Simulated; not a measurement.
# The valence band of ThIn3 as photoemission sees it, part 2 of 4

Wanted: projected DOS of ThIn3, weighted into photoemission and X-ray emission spectra, at several levels of theory.

DFT, PBEsol, plane-wave PAW, default files, scalar-relativistic (the session's first sound run).

So far. Step 2 (The base run): At this lattice the functional leaves a pressure of -8.8 GPa, which narrows the bands against the functional's own equilibrium. At the Fermi level the DOS is 3.48 states/eV a cell, and on the broadened curves In 5p holds 39 % of the total there.

### Step 3. With spin–orbit coupling

This step: DFT, PBEsol, plane-wave PAW, default files, with spin-orbit coupling.

Spin–orbit coupling splits and shifts levels of heavy atoms, so the bands are solved again with spinors.

The input, input.yaml:

```yaml
crystal:
  lattice:
    - [4.96, 0.0, 0.0]
    - [0.0, 4.96, 0.0]
    - [0.0, 0.0, 4.96]
  atoms:
    - { symbol: Th, position: [0.0, 0.0, 0.0] }
    - { symbol: In, position: [0.5, 0.5, 0.0] }
    - { symbol: In, position: [0.5, 0.0, 0.5] }
    - { symbol: In, position: [0.0, 0.5, 0.5] }
kpoints:
  mp_grid: { grid: [8, 8, 8] }
  band_path:
    path:
      - [[0.0, 0.0, 0.0], [0.0, 0.5, 0.0], [0.5, 0.5, 0.0], [0.0, 0.0, 0.0], [0.5, 0.5, 0.5], [0.0, 0.5, 0.0]]
      - [[0.5, 0.5, 0.5], [0.5, 0.5, 0.0]]
    npoints: 15
scf:
  occupations: { method: fermi_dirac, width: 0.05 }
  n_extra_bands: 24
hamiltonian:
  xc: pbesol
  pseudopotentials: { kind: paw_fr }
output:
  forces: true
  stress: true
  dos:
    projected: true
    de: 0.05
    e_range: [-30, 12]
    nscf_kmesh: { grid: [12, 12, 12] }
    method: { smearing: { sigma: 0.08, scheme: gaussian } }
  fatbands: true
magnetization:
  noncollinear: true
  spin_orbit: true
```

Launch:

```sh
> dft run input.yaml --threads 2 --pin off --max-ram 4096MiB --backend cpu --events-out ev --progress --plain --runs-dir out
```

Numbers of over 12 decimals in the logs are rounded to 6 here.

What it wrote:

```text
[...]
non-collinear run that drives no moment, with spin-orbit: no starting moment large enough to seed its density (crystal.atoms[].spin), no starting occupations that ask for one, no magnetisation constraint and no magnetic field, so the semilocal B_xc is pinned to zero
Crystal: 4 atoms, lattice volume = 122.024 Å³
Basis set: ecut = 420 eV, 2373 PW (Γ), exchange–correlation on 72×72×72 points (8 copies of the dense FFT grid, shifted against one another)
Bands: 75, of which v1, the nominal top of the filled ones, is band 51 counted from 1 (50 counted from 0)
Symmetry: 48 space group operations + 48 with time reversal
[...]
k-points: 35 of 512
Projection manifold: j_resolved (fully-relativistic pseudo-atomic orbitals)
[...]
SCF iter   1: F=—  HF=-29711.257838 eV  |F-HF|=—  |Δ(HF+E_count)|=         —  Δρ=2.73e-2  dr2=2.32e0  dr2_m=0.00e0 (ungated)  ethr=3.10e-3  |M|=0.00e0 ∫|m|=0.00e0 μB  |m|>n=0.0e0 m-floor=0.0e0 τ_xc=0.0e0  β_m=0.30  ⟨swp⟩=5.8  Hψ=12223  notcnv=0  defer=105
[...]
spin=Noncollinear: Kerker preconditioning applied to the charge; magnetization (m_x, m_y, m_z) channels mix plain (no charge-response kernel on spin).
SCF iter   2: F=—  HF=-29710.869292 eV  |F-HF|=—  |Δ(HF+E_count)|=   3.89e-1  Δρ=1.96e-2  dr2=1.18e0  dr2_m=0.00e0 (ungated)  ethr=3.10e-3  |M|=0.00e0 ∫|m|=0.00e0 μB  |m|>n=0.0e0 m-floor=0.0e0 τ_xc=0.0e0  β_m=0.61  ⟨swp⟩=1.3  Hψ=3107  notcnv=0  defer=192
[...]
SCF iter   9: F=-29710.514066 eV  HF=-29710.514066 eV  |F-HF|=6.18e-10  |Δ(HF+E_count)|=   4.55e-9  Δρ=1.54e-6  dr2=4.32e-9  dr2_m=0.00e0 (ungated)  ethr=1.96e-10  |M|=0.00e0 ∫|m|=0.00e0 μB  |m|>n=0.0e0 m-floor=0.0e0 τ_xc=0.0e0  ⟨swp⟩=11.0  Hψ=10296  notcnv=0
SCF 1 converged in 9 iterations: F = -29710.514066 eV  dr2 = 4.32e-9
[...]
NSCF: frozen V_eff on 92 k-points
[...]
SCF converged after 9 iterations
Magnetization: |M| = 0.0000 μB,  M = (+0.0000, +0.0000, +0.0000) μB
Absolute magnetization: 0.0000 μB (∫|m|)
  site 0: m = (+0.0000, +0.0000, +0.0000) μB, |m| = 0.0000 μB  (R = 1.45 Å)
  site 1: m = (+0.0000, +0.0000, +0.0000) μB, |m| = 0.0000 μB  (R = 1.45 Å)
  site 2: m = (+0.0000, +0.0000, +0.0000) μB, |m| = 0.0000 μB  (R = 1.45 Å)
  site 3: m = (+0.0000, +0.0000, +0.0000) μB, |m| = 0.0000 μB  (R = 1.45 Å)
Free energy (F): -29710.514066 eV
[...]
Internal energy: -29710.488936 eV  (E = F + TS)
E sigma→0 (E₀):  -29710.501501 eV
Entropy (-TS):   -0.025130 eV (-6.283 meV/atom)
Fermi energy:    10.310195 eV
[...]
--- Stress (GPa, compression-positive) ---
       -8.882675      -0.000000       0.000000
        0.000000      -8.882675       0.000000
        0.000000       0.000000      -8.882675
  P = ⅓ Tr σ = -8.8827 GPa (-88.827 kbar)
--- Band table (eV; the first three rows and the last of 35) ---
  k-point 0: bands = [... 47 lower, 9.2363, 9.2363, 9.2363, 11.0631, 11.0631, 11.1003, 11.1003, 11.1003, ... 20 higher]
  k-point 1: bands = [... 47 lower, 9.1776, 9.3629, 9.3629, 10.8076, 10.8076, 10.9493, 10.9493, 10.9515, ... 20 higher]
  k-point 2: bands = [... 47 lower, 9.0117, 9.8231, 9.8231, 10.1109, 10.1109, 10.7896, 10.7896, 10.8375, ... 20 higher]
  k-point 34: bands = [... 47 lower, 8.3951, 9.0726, 9.0726, 9.0726, 9.0726, 11.4917, 11.4917, 11.4917, ... 20 higher]
```

It took 4.1 min on 2 threads of Arm Neoverse V2, shared host; peak memory 1.2 GiB.

Numbers from this step:

```yaml
free_energy: -29710.5141 eV
energy_at_zero_smearing: -29710.5015 eV
smearing_term_ts: 0.02513 eV
pressure: -8.883 GPa
dos_at_the_fermi_level: 2.388 states/eV/cell
```

The electronic bands at the labelled points (eV, zero at the Fermi level; # counts the bands kept):

```csv
point,#9,#10,#11,#12,#13,#14,#15,#16
Γ,-1.02,-1.02,-1.02,-1.02,0.81,0.81,0.84,0.84
0.47 of the way,-1.22,-1.22,-0.51,-0.51,-0.04,-0.04,0.54,0.54
X,-1.42,-1.42,-1.28,-1.28,0.53,0.53,0.62,0.62
0.47 of the way,-1.19,-1.19,-0.19,-0.19,-0.10,-0.10,0.07,0.07
M,-0.74,-0.74,-0.65,-0.65,0.77,0.77,0.80,0.80
0.47 of the way,-1.10,-1.10,-0.99,-0.99,-0.15,-0.15,0.57,0.57
Γ,-1.02,-1.02,-1.02,-1.02,0.81,0.81,0.84,0.84
0.53 of the way,-1.16,-1.16,-1.02,-1.02,0.35,0.35,0.94,0.94
R,-1.86,-1.86,-1.19,-1.19,-1.19,-1.19,1.23,1.23
0.53 of the way,-1.71,-1.71,-1.43,-1.43,0.15,0.15,0.79,0.79
X,-1.42,-1.42,-1.28,-1.28,0.53,0.53,0.62,0.62
jump to R,-1.86,-1.86,-1.19,-1.19,-1.19,-1.19,1.23,1.23
0.53 of the way,-1.37,-1.37,-1.23,-1.23,-0.95,-0.95,1.08,1.08
M,-0.74,-0.74,-0.65,-0.65,0.77,0.77,0.80,0.80
```

Of the projections kept (Th s, Th d, Th f, In s, In p, not projected), the largest for each band there; the rest of the weight can lie on other orbitals:

```csv
point,#9,#10,#11,#12,#13,#14,#15,#16
Γ,In p 0.87,In p 0.87,In p 0.87,In p 0.87,Th f 0.82,Th f 0.82,Th f 0.78,Th f 0.78
X,In p 0.51,In p 0.51,Th d 0.70,Th d 0.70,In p 0.59,In p 0.59,Th f 0.65,Th f 0.65
M,Th d 0.63,Th d 0.63,Th d 0.62,Th d 0.62,Th f 0.70,Th f 0.70,Th f 0.67,Th f 0.67
Γ,In p 0.87,In p 0.87,In p 0.87,In p 0.87,Th f 0.82,Th f 0.82,Th f 0.78,Th f 0.78
R,In p 0.94,In p 0.94,In p 0.90,In p 0.90,In p 0.90,In p 0.90,Th f 0.97,Th f 0.97
X,In p 0.51,In p 0.51,Th d 0.70,Th d 0.70,In p 0.59,In p 0.59,Th f 0.65,Th f 0.65
```

Simulated valence spectra by photon energy, shown to 13 eV, since a deeper line would dwarf them at some energies; the 100 % can be that line's tail at the edge; this run's widths, added to any smearing of the DOS itself: Gaussian 0.3 eV, Lorentzian 0.05 eV plus 0.03 an eV of depth. Intensity against binding energy, zero at the Fermi level; values in % of the maximum within 13 eV:

```csv
binding energy (eV),21.2 eV,150 eV,1486.7 eV,5414.7 eV
-1.0,0.571,0.838,0.700,1.21
-0.5,1.28,1.31,1.06,1.98
0.0,28.4,20.8,15.8,31.4
0.5,61.4,32.1,24.4,58.5
1.0,84.1,33.4,25.7,71.8
1.5,72.5,29.5,21.9,64.8
2.0,23.3,14.5,9.75,28.0
2.5,17.7,12.9,8.26,24.4
3.0,10.5,11.2,6.36,20.2
3.5,14.4,17.3,9.12,31.2
4.0,16.9,22.3,11.3,40.1
4.5,21.3,31.3,15.3,56.2
5.0,17.3,28.4,13.7,50.8
5.5,9.88,16.6,8.36,29.5
6.0,9.80,17.1,8.57,30.3
6.5,5.82,15.9,7.78,27.1
7.0,2.84,11.9,6.08,19.7
7.5,1.33,8.93,4.97,14.2
8.0,0.521,5.80,3.95,8.36
8.5,0.239,4.15,3.62,5.03
9.0,0.163,4.50,4.17,5.14
9.5,0.125,5.32,5.04,5.90
10.0,0.0999,6.56,6.30,7.14
10.5,0.0825,8.42,8.15,9.03
11.0,0.0697,11.3,11.0,12.0
11.5,-,16.1,15.8,16.8
12.0,-,25.2,24.9,25.9
12.5,-,45.7,45.5,46.4
```

Spectra as before, but with a recipe of its own (widths, and in some runs the light), which changes peak heights and what is resolved: Gaussian 0.3 eV, Lorentzian 0.05 eV plus 0.03 times the binding energy, unpolarised light, analyser at 54.7°, Fermi edge at 300 K; some photon energies differ too.

Side by side:

```csv
quantity,this run,base run,difference
DOS at the Fermi level (states/eV/cell),2.3884,3.4842,-1.10
```

### Step 4. With a Hubbard U

This step: DFT, PBEsol+U, plane-wave PAW, default files, scalar-relativistic.

Semilocal functionals spread d and f electrons too much; a Hubbard U localises them.

input.yaml, the sections that differ from step 3:

```yaml
scf:
  occupations: { method: fermi_dirac, width: 0.05 }
  n_extra_bands: 12
hamiltonian:
  xc: pbesol
  pseudopotentials: { kind: paw }
  hubbard: [{ species: Th, l: f, u_eff: 6 }]
output:
  forces: true
  stress: true
  dos:
    projected: true
    de: 0.05
    e_range: [-30, 12]
    nscf_kmesh: { grid: [12, 12, 12] }
  fatbands: true
# crystal, kpoints: as in step 3
# magnetization: removed
```

What it wrote:

```text
[...]
In: projections on atomic orbitals take those of the free atom [Kr] 4d10 5s2 5p1, of charge +0.00 (hamiltonian.pseudopotentials.projection_atoms); the dataset's partial waves leave at most 3.8e-6 of an orbital's norm unspanned inside its sphere
[...]
Crystal: 4 atoms, lattice volume = 122.024 Å³
Basis set: ecut = 420 eV, 2373 PW (Γ), exchange–correlation on 72×72×72 points (8 copies of the dense FFT grid, shifted against one another)
Bands: 38, of which v1, the nominal top of the filled ones, is band 26 counted from 1 (25 counted from 0)
Symmetry: 48 space group operations
[...]
k-points: 35 of 512
[...]
SCF iter   1: F=—  HF=-29633.203957 eV  |F-HF|=—  |Δ(HF+E_count)|=         —  Δρ=2.85e-2  dr2=1.84e0  ethr=3.10e-3  ⟨swp⟩=6.0  Hψ=5838  notcnv=0
[...]
SCF iter   8: F=-29632.542961 eV  HF=-29632.542961 eV  |F-HF|=2.06e-9  |Δ(HF+E_count)|=   6.30e-9  Δρ=3.28e-6  dr2=1.79e-8  ethr=1.96e-10  ⟨swp⟩=10.5  Hψ=6715  notcnv=0
SCF 1 converged in 8 iterations: F = -29632.542961 eV  dr2 = 1.79e-8
[...]
SCF converged after 8 iterations
Free energy (F): -29632.542961 eV
[...]
Internal energy: -29632.521655 eV  (E = F + TS)
E sigma→0 (E₀):  -29632.532308 eV
Entropy (-TS):   -0.021306 eV (-5.326 meV/atom)
Fermi energy:    10.575507 eV
[...]
--- Stress (GPa, compression-positive) ---
       -7.734276       0.000000      -0.000000
       -0.000000      -7.734276       0.000000
        0.000000      -0.000000      -7.734276
  P = ⅓ Tr σ = -7.7343 GPa (-77.343 kbar)
--- Band table (eV; the first three rows and the last of 35) ---
  k-point 0: bands = [... 22 lower, 9.3627, 9.3627, 9.3627, 11.6462, 11.6462, 11.6462, 12.6292, 12.6292, ... 8 higher]
  k-point 1: bands = [... 22 lower, 9.2823, 9.2823, 9.5039, 11.4637, 11.4637, 11.5250, 11.6571, 12.7857, ... 8 higher]
  k-point 2: bands = [... 22 lower, 9.0723, 9.0723, 9.9529, 10.4039, 11.3888, 11.3888, 11.6843, 12.8944, ... 8 higher]
  k-point 34: bands = [... 22 lower, 7.5605, 8.8864, 8.8864, 8.8864, 11.6328, 12.6473, 12.6473, 13.7739, ... 8 higher]
Occupation matrices written to <dir>
```

It took 20 s on 2 threads; peak memory 0.69 GiB; 39 s of CPU time.

Numbers from this step:

```yaml
free_energy: -29632.5430 eV
energy_at_zero_smearing: -29632.5323 eV
smearing_term_ts: 0.02131 eV
fermi_energy: 10.58 eV
pressure: -7.734 GPa
share_of_occupied_states_in_no_projected_shell: 0.001 of the occupied states in the window
dos_at_the_fermi_level: 2.839 states/eV/cell
```

The electronic bands at the labelled points (eV, zero at the Fermi level; # counts the bands kept):

```csv
point,#3,#4,#5,#6,#7,#8,#9,#10
Γ,-3.45,-1.10,-1.10,-1.10,1.18,1.18,1.18,2.16
0.47 of the way,-3.14,-1.36,-1.36,-0.59,0.08,0.92,0.92,1.21
X,-2.31,-1.69,-1.69,-1.57,0.78,1.17,1.17,1.26
0.47 of the way,-3.83,-2.09,-1.43,-0.31,-0.02,0.08,1.45,1.67
M,-4.94,-3.54,-0.97,-0.97,0.84,1.45,1.55,1.69
0.47 of the way,-4.38,-1.50,-1.28,-1.01,-0.34,0.74,1.74,2.03
Γ,-3.45,-1.10,-1.10,-1.10,1.18,1.18,1.18,2.16
0.53 of the way,-4.46,-2.91,-1.30,-1.30,0.40,1.56,1.56,2.06
R,-5.06,-2.90,-1.58,-1.58,-1.58,1.17,2.18,2.18
0.53 of the way,-4.21,-1.94,-1.83,-1.69,0.11,1.21,1.36,2.03
X,-2.31,-1.69,-1.69,-1.57,0.78,1.17,1.17,1.26
jump to R,-5.06,-2.90,-1.58,-1.58,-1.58,1.17,2.18,2.18
0.53 of the way,-5.00,-2.89,-1.40,-1.30,-1.30,1.65,1.88,2.43
M,-4.94,-3.54,-0.97,-0.97,0.84,1.45,1.55,1.69
```

Of the projections kept (Th s, Th d, Th f, In s, In p, not projected), the largest for each band there; the rest of the weight can lie on other orbitals:

```csv
point,#3,#4,#5,#6,#7,#8,#9,#10
Γ,In s 0.57,In p 0.94,In p 0.94,In p 0.94,Th d 0.97,Th d 0.97,Th d 0.97,In p 0.51
X,In s 0.94,In p 0.51,In p 0.51,Th d 0.70,Th d 0.38,In p 0.82,In p 0.82,Th d 0.98
M,In s 0.69,In p 0.59,Th d 0.63,Th d 0.63,In p 0.65,In p 0.84,Th d 0.71,Th d 0.90
Γ,In s 0.57,In p 0.94,In p 0.94,In p 0.94,Th d 0.97,Th d 0.97,Th d 0.97,In p 0.51
R,In s 0.65,In p 0.98,In p 0.93,In p 0.93,In p 0.93,Th s 0.97,Th d 0.99,Th d 0.99
X,In s 0.94,In p 0.51,In p 0.51,Th d 0.70,Th d 0.38,In p 0.82,In p 0.82,Th d 0.98
```

Maxima picked by a test of local sharpness, so broad peaks and shoulders can be missing; peaks within 0.45 eV of a curve's cut are left out. Valence peaks, by row:

```csv
photon energy (eV),binding energy (eV),height (% of the maximum within 13 eV),main shell,its share (%)
21.2,6.05,9.149,Th 6d,77.8
21.2,4.95,20.8,Th 6d,84.91
21.2,2.5,19.99,Th 6d,73.12
21.2,1.55,100,Th 6d,84.65
21.2,0.1,34.12,Th 6d,82.51
40.8,18.8,178,Th 6p,93.92
40.8,14.3,2741,In 4d,99.92
40.8,6.05,6.835,In 4d,42
40.8,4.95,12.75,Th 6d,50.85
40.8,2.5,9.824,Th 6d,54.62
40.8,1.55,39.93,Th 6d,77.84
40.8,0.75,25.3,Th 6d,65.91
40.8,0.1,19.6,Th 6d,52.74
100,18.8,280.7,Th 6p,95.85
100,14.3,2732,In 4d,99.85
100,6.15,16.96,In 5s,53.18
100,4.95,37.01,In 5s,57.83
100,2.5,19.01,Th 6d,31.82
100,1.55,59.59,Th 6d,58.81
100,0.75,47.35,Th 6d,39.71
100,0.1,43.32,Th 5f,49.12
1487,18.8,174.7,Th 6p,93.21
1487,14.3,2740,In 4d,99.91
1487,6.15,15.16,In 5s,48.32
1487,4.95,30.69,In 5s,56.66
1487,2.5,16.17,In 5p,35.49
1487,1.55,52.44,Th 6d,55.56
1487,0.75,32.62,Th 6d,47.92
1487,0.1,25.93,Th 6d,37.37
8048,18.8,763.3,Th 6p,99.05
8048,14.3,1101,In 4d,99.39
8048,6.15,37.16,In 5s,68.78
8048,4.95,82.08,In 5s,73.92
8048,2.5,32.65,In 5p,33.04
8048,1.55,100,Th 6d,59.56
8048,0.75,62.01,Th 6d,51.53
8048,0.1,47.11,Th 6d,42.05
```

Spectra as before, but with a recipe of its own (widths, and in some runs the light), which changes peak heights and what is resolved: Gaussian 0.15 eV, Lorentzian 0.05 eV plus 0.03 times the binding energy, linear light, analyser at 54.7°, Fermi edge at 77 K; some photon energies differ too.

The two runs compared:

```csv
quantity,this run,base run,difference
DOS at the Fermi level (states/eV/cell),2.8386,3.4842,-0.646
```

[end of part 2 of 4]

[Logs are printed without paths, hosts, clocks, repeated set-up lines and the standing remarks that a program may print on its own settings, such as how far it seeks lower states.]

[Hosts, paths, dates, database ids (printed as entryN), source tags and the programs' standing remarks are cut or masked in the printed files.]

[Maps of the electrostatic potential energy from the program leave out the sawtooth potential of an applied field or a dipole correction, so their vacuum need not be flat; work functions include it.]

[Peak lists hold at most the 14 tallest peaks of each spectrum; further lines can be left out.]
